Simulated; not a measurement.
# Sc_B (0) in a 54-atom cell of BP (F-43m), part 2 of 2

Wanted: the geometry of Sc_B at charge 0 in BP (F-43m), and the states that it brings. We take a cell of 54 host atoms with 1 B taken out and 1 Sc put in.

Plane-wave PAW DFT, r2SCAN; relaxation and single points of a defect supercell.

So far: Set-up; Relaxing the atoms, r2SCAN.

**3. Levels and charges at this geometry**

Level of this step: plane-wave PAW DFT, r2SCAN; single point of a neutral defect supercell on the structure relaxed with r2SCAN; PAW set soft_1.

This run also reports how far each state near the gap is spread.

File q0.point/input.yaml:

```yaml
crystal:
  checkpoint: "../q0.relax.run"
  host: checkpoint
basis:
  ecutwfc: 500
  xc_grid: 2
hamiltonian:
  xc: r2scan
  pseudopotentials: { kind: paw, paw: { folder: soft_1 } }
kpoints:
  mp_grid: { grid: [2, 2, 2], shift: [0.5, 0.5, 0.5] }
scf:
  occupations: { method: fixed }
  max_iter: 60
output:
  forces: true
  eigenvalues: true
  charged_corrections:
    epsilon: 9.31
    static_epsilon: 9.42
    defect_position: [0.666667, 0.333333, 0.666667]
  eigenstates: { localisation: true }
  populations: true
  band_densities: [{ bands: [v1, v1] }, { bands: [c1, c1] }]
  write_density: true
  write_potential: true
  volumetric_format: npy
checkpoint:
  read: "../q0.relax.run"
  write: "../q0.point.run"
  compress: false
  write_wavefunctions: false
  write_every: 100000
```

Launch:

```
$ dft run input.yaml --threads 4 --pin off --max-ram 7536MiB --backend cpu --events-out ev --progress --plain --runs-dir out
```

Numbers of over 12 decimals in the logs are rounded to 6 here.

Log:

```text
[...]
crystal.checkpoint: the structure is that of <dir>, a `relax` run, at its step 32: its result, under r2scan at a charge of 0 e; 54 atoms read, 0 with a starting moment; crystal.structure_sha256 for this input is
[...]
Crystal: 54 atoms, lattice volume = 630.129 Å³
Basis set: ecut = 500 eV, 16049 PW (Γ), exchange–correlation on 144×144×144 points (8 copies of the dense FFT grid, shifted against one another)
Bands: 166, of which v1, the nominal top of the filled ones, is band 112 counted from 1 (111 counted from 0)
Symmetry: 1 space group operations
[...]
k-points: 4 of 8 (time reversal used)
[...]
SCF iter   1: F=—  HF=-26730.427195 eV  |F-HF|=—  |Δ(HF+E_count)|=         —  Δρ=2.71e-6  dr2=3.50e-8  dr2_τ=8.40e-10  ethr=4.95e-11  ⟨swp⟩=3.0  Hψ=1553  notcnv=0
[...]
SCF iter   2: F=-26730.427195 eV  HF=-26730.427195 eV  |F-HF|=7.50e-9  |Δ(HF+E_count)|=   1.22e-8  Δρ=1.72e-6  dr2=1.43e-8  dr2_τ=3.37e-10  ethr=1.56e-11  ⟨swp⟩=9.0  Hψ=3118  notcnv=0
SCF 1 converged in 2 iterations: F = -26730.427195 eV  dr2 = 1.43e-8
[...]
SCF converged after 2 iterations
Free energy (F): -26730.427195 eV
[...]
Internal energy: -26730.427195 eV  (E = F + TS)
E sigma→0 (E₀):  -26730.427195 eV
Fermi energy:    9.728330 eV
[...]
--- Forces (eV/Å), atoms counted from 1 ---
  atom   1  B     -0.00127071     0.00012795    -0.00322652
  atom   2  P      0.00427539     0.00306730     0.00393413
  [... 19 atoms left out ...]
  atom  22  P      0.00372087     0.00449461     0.00064146
  [... 1 atom left out ...]
  atom  24  P     -0.00647184     0.00105322    -0.00026396
  [... 3 atoms left out ...]
  atom  28  P      0.00254113    -0.00293580     0.00274461
  [... 6 atoms left out ...]
  atom  35  B     -0.00034607    -0.00216156    -0.00016214
  [... 1 atom left out ...]
  atom  37  B      0.00513483    -0.00509813     0.00417922
  [... 2 atoms left out ...]
  atom  40  P      0.00108838     0.00150345    -0.00313091
  atom  41  B      0.00461202    -0.00243817     0.00630540
  [... 5 atoms left out ...]
  atom  47  Sc    -0.00509634    -0.00180459    -0.00421683
  [... 3 atoms left out ...]
  atom  51  B     -0.00144013     0.00022939    -0.00234732
  [... 1 atom left out ...]
  atom  53  B     -0.00153454     0.00283528    -0.00149821
  [... 1 atom left out ...]
  max |Σ_I F_I| component: 2.77e-3 eV/Å
--- Band table (eV) ---
[...]
[... further k-points left out ...]
--- Löwdin populations: 54 sites ---
  site symbol       q [e]
     0      B      3.6373
     1      P      4.2461
  [... 19 atoms left out ...]
    21      P      4.5708
  [... 1 atom left out ...]
    23      P      4.5738
  [... 3 atoms left out ...]
    27      P      4.6660
  [... 6 atoms left out ...]
    34      B      3.6336
  [... 1 atom left out ...]
    36      B      3.6446
  [... 2 atoms left out ...]
    39      P      4.5738
    40      B      3.6443
  [... 5 atoms left out ...]
    46     Sc     10.4689
  [... 3 atoms left out ...]
    50      B      3.6337
  [... 1 atom left out ...]
    52      B      3.6351
  [... 1 atom left out ...]
  spilling = 0.008210 (of n_electrons = 224.000000)
--- Band densities, each state counted as filled ---
  window                                       electrons  max residual (eV)  cut levels
  bands: [v1, v1]                               2.000000             3.4e-9           0
  bands: [c1, c1]                               2.000000             1.9e-5           0
```

Wall time 28 s (4 threads of Arm Neoverse V1, shared host); peak memory 2.7 GiB.

From eigenstates.tsv, first k-point; energies on the run's zero. The participation number counts the atoms that a state is spread over, of 54; bands count from 0.

| spin | band | energy (eV) | occupation | participation | largest share on | share |
| --- | --- | --- | --- | --- | --- | --- |
| both | 106 | 8.189 | 2.00 | 42.7 | P22 | 0.06 |
| both | 107 | 8.676 | 2.00 | 38.1 | P28 | 0.07 |
| both | 108 | 8.771 | 2.00 | 39.5 | P24 | 0.06 |
| both | 109 | 9.252 | 2.00 | 12.0 | P22 | 0.22 |
| both | 110 | 9.634 | 2.00 | 21.0 | P28 | 0.12 |
| both | 111 | 9.728 | 2.00 | 18.2 | Sc47 | 0.14 |
| both | 112 | 11.269 | 0.00 | 46.2 | Sc47 | 0.06 |
| both | 113 | 11.270 | 0.00 | 45.7 | Sc47 | 0.06 |
| both | 114 | 11.375 | 0.00 | 50.0 | P22 | 0.03 |
| both | 115 | 11.514 | 0.00 | 36.2 | Sc47 | 0.09 |
| both | 116 | 11.611 | 0.00 | 46.3 | Sc47 | 0.05 |

Under r2SCAN at the first k-point of a 2×2×2 shifted mesh, the highest filled state is spread over 18 of 54 atoms, and the lowest empty one, 1.54 eV above it, is spread over 46 of 54 atoms.

Löwdin populations of the atoms near the centre, and their excess over far atoms of the same element, which can also hold differences between inequivalent host sites (the log counts sites from 0):

| atom | distance from the centre (Å) | electrons | excess |
| --- | --- | --- | --- |
| Sc47 | 0.95 | 10.469 | - |
| P28 | 1.79 | 4.666 | 0.389 |
| P24 | 2.36 | 4.574 | 0.297 |
| P22 | 2.37 | 4.571 | 0.294 |
| P40 | 2.37 | 4.574 | 0.297 |
| B35 | 3.15 | 3.634 | -0.001 |
| B53 | 3.16 | 3.635 | 0.001 |
| B51 | 3.16 | 3.634 | -0.001 |

Smooth density of the highest filled band in the bc plane at fractional x = 0.667, through the centre, with atoms of B and Sc within 0.45 Å of it.

Ten steps, logarithmic in the rise over the least value, from '0' (0.00 Å⁻³) to '9' (0.15 Å⁻³), each cell a mean:
```
232112234541000011122100011
110245543443211111122110011
110257875222221100000001111
112257886410011110000001121
123557887531000111100001221
113699886531000122210001222
101379975321111112210011222
200236864222222222221012232
210246775322333333221013333
221146775422333322221012333
111125666421223221111001232
011223455421123331000001221
001123333321013443100001221
100012333310002444210000122
110001134431001344311000122
110123334442100123332210011
111124556532100012343221111
000123556641000001233211111
000123444442000001111112321
000024554321000110000024442
100003566420000111000024553
101211367641000111000013454
212332136652000011100002344
222233333432000011111000133
```
Columns run along b (9.6 Å), rows up along c (9.6 Å). Atoms in or near the plane, at fractional coordinates: B at (0.00, 0.01), B at (0.00, 0.33), B at (0.00, 0.66), B at (0.34, 0.00), B at (0.34, 0.32), Sc at (0.21, 0.71), B at (0.67, 0.00), B at (0.66, 0.34), B at (0.66, 0.67).

Smooth density of the lowest empty band in the bc plane at fractional x = 0.667, through the centre, with atoms of B and Sc within 0.45 Å of it.

Ten steps, logarithmic in the rise over the least value, from '_' (0.04 × 1e-2 Å⁻³) to '@' (3.73 × 1e-2 Å⁻³), each cell a mean:
```
**##**++==--::--==++++++++--::::----==**##++----==++**
++****++======----==++++++++====----==++++======++++++
==++++==--==++++==::----==++++++==::::------==++++++==
::--==++++++****++--::::--==++++==::....::--==++**++--
----==**##%%##**++==--::::::--==----::::::--==++++++==
++++++**%%@@@@##**==--::....::::========------==++++++
##******##@@@@%%**==--::......::--++++++==----==++****
**##**++++##@@%%**--..::....____::--++++==------==++++
++##**++==**####**::____....______..--==--------------
==++**++++******++--......::::......------========--::
::==++++++******++==::..::::::::::::::----==++**++--::
::::--==++****++==--::....::::::::::::::--==++++++--..
------====++++==--::..____......::::::::::--======--::
++++==------==++++++==::____..::::----::::::::------==
****++==--::--++####**==::__..::----==--::......--==++
++****==--::--==++**##**==..__::==------::..____::--==
==++++==--::::----==++**==::__::--==--::::........----
--======----::::----======--::::------::::::::::::..::
..::--==++++==::..::--==========--..........::----::..
....::--++**++==::::----====++++--::..........::::--::
--::::--==++++++------======++==--------::..____..--==
++==--::::====++==++==============++++++--::..__::--==
****==--::::--====++**++==------==++****++--....--====
++****==--::--======**++==--::::--==**####++::::==++++
```
Columns run along b (9.6 Å), rows up along c (9.6 Å). Atoms in or near the plane, at fractional coordinates: B at (0.00, 0.01), B at (0.00, 0.33), B at (0.00, 0.66), B at (0.34, 0.00), B at (0.34, 0.32), Sc at (0.21, 0.71), B at (0.67, 0.00), B at (0.66, 0.34), B at (0.66, 0.67).

Electrostatic potential energy in the bc plane at fractional x = 0.667, through the centre, with atoms of B and Sc within 0.45 Å of it. With pseudopotentials it is smooth inside the atoms' cores, unlike the true potential.

Ten even steps from '_' (-33 eV) to '@' (12 eV), each cell a mean:
```
__..**%%##**####==____++%%########::____++%%########--
****##%%##****##%%**++##%%**====**##++==**%%**====**%%
%%%%%%%%%%######%%@@@@@@%%##--..==##%%%%%%%%##==::==##
%%@@%%%%####%%%%@@@@@@@@@@%%**====##%%@@@@@@%%**====##
%%@@%%**==--++##@@@@@@@@@@@@@@%%##%%@@@@@@@@@@@@%%##%%
%%@@%%**::____--##@@@@@@@@@@@@%%####%%@@@@@@@@@@%%####
==##%%##--______==%%@@@@@@@@@@%%--::==##@@@@@@@@%%==::
__--##%%**::____--##@@@@@@%%%%%%--____--%%@@@@@@%%--__
__..**%%%%##++==++##@@@@##****##**::__..**%%######**..
====**%%%%######%%%%@@@@##--::==####++==##%%++--==##**
%%%%%%%%##**##%%@@@@@@@@%%++....++%%%%%%%%%%**::::==##
@@@@@@@@%%****##@@@@@@@@@@%%++==++%%@@@@@@@@%%**==++##
@@@@@@@@@@%%####%%@@@@@@@@@@%%####%%@@@@@@@@@@%%####%%
%%@@@@@@@@@@%%##%%%%@@@@@@@@@@%%##**%%@@@@@@@@@@%%####
--##@@@@@@@@%%++--==%%@@@@@@@@%%--..--##@@@@@@@@%%==..
__::##@@@@@@%%==____--%%@@@@@@%%--____--##@@%%%%%%==__
__..++%%######**::____++%%########--__..**%%##**####::
++==##%%**--==****==--**%%**====**##**++##%%++--==**##
%%%%%%%%##--..==##%%%%%%%%##--..==##%%@@@@%%**--::==##
@@@@@@@@%%**====**%%@@@@@@%%**====##%%@@@@@@%%**==++##
@@@@@@@@@@%%######@@@@@@@@@@@@%%##%%@@@@@@@@@@@@%%##%%
%%@@@@@@@@@@%%##**%%@@@@@@@@@@%%####%%@@@@@@@@@@%%##**
::**@@@@@@@@%%==..::**@@@@@@@@%%++::--##@@@@@@@@%%--__
__::##%%%%%%%%++____..##@@@@@@%%==____::##@@@@@@%%==__
```
Columns run along b (9.6 Å; values clipped at the 3rd and 97th percentile), rows up along c (9.6 Å). Atoms in or near the plane, at fractional coordinates: B at (0.00, 0.01), B at (0.00, 0.33), B at (0.00, 0.66), B at (0.34, 0.00), B at (0.34, 0.32), Sc at (0.21, 0.71), B at (0.67, 0.00), B at (0.66, 0.34), B at (0.66, 0.67).

From the caveats of place-levels on the r2SCAN run of this state at a 2×2×2 shifted mesh, each cut to its opening words:

- charge 0: its alignment with the host at atomic sites is doubtful: the mean over the far sites moves by +0.0926 eV from their farther parts to their nearer, more than [...]

**4. Summary of results**

```json
{"charge": "0", "total moment": "none, the run has no spin polarisation", "energy gained in the first finished relaxation of this state as set up": "8.84 eV, from the randomly displaced start", "largest displacement from the ideal sites": "0.95 Å", "neighbours of Sc47": "P 2.28, P 2.28, P 2.28, B 2.56, B 2.56, B 2.56 Å", "move of Sc47 off its site": "0.95 Å", "highest filled state at the first k-point": "spread over 18 of 54 atoms", "lowest empty state at the first k-point": "1.54 eV above it, spread over 46 of 54 atoms"}
```

What this shows: At charge 0 the cell relaxes by 8.84 eV from its start (a figure that depends in part on that start) in its first finished relaxation; after the last one (r2SCAN) atoms stand up to 0.95 Å from the ideal sites; at the first k-point the highest filled state is spread over 18 of 54 atoms and the lowest empty one lies 1.54 eV above it. place-levels (r2SCAN) holds charge 0 at 0 μB, and puts (0/−1) at 1.76 eV (with band filling) above the valence top, with a gap of 1.41 eV. The energy fell by 8.841 eV from the randomly displaced start; against the sites as typed, Sc47 ends farthest off, by 0.95 Å, once the mean shift is taken out. Sc47 ends 0.95 Å from where it was put, so the defect's name tells the start alone. What this leaves open: r2SCAN makes the gap too small and tends to spread out bound carriers.

[Logs are printed without paths, hosts, clocks, repeated set-up lines and the standing remarks that a program may print on its own settings, such as how far it seeks lower states.]

[Hosts, paths, dates, database ids (printed as entryN), source tags and the programs' standing remarks are cut or masked in the printed files.]

[A defect's name tells the site on which it was built; relaxed atoms can leave that site.]

[For some hosts the program warned that the k-mesh of the response run may be too coarse for force constants and the static dielectric constant; such warnings are not shown here.]
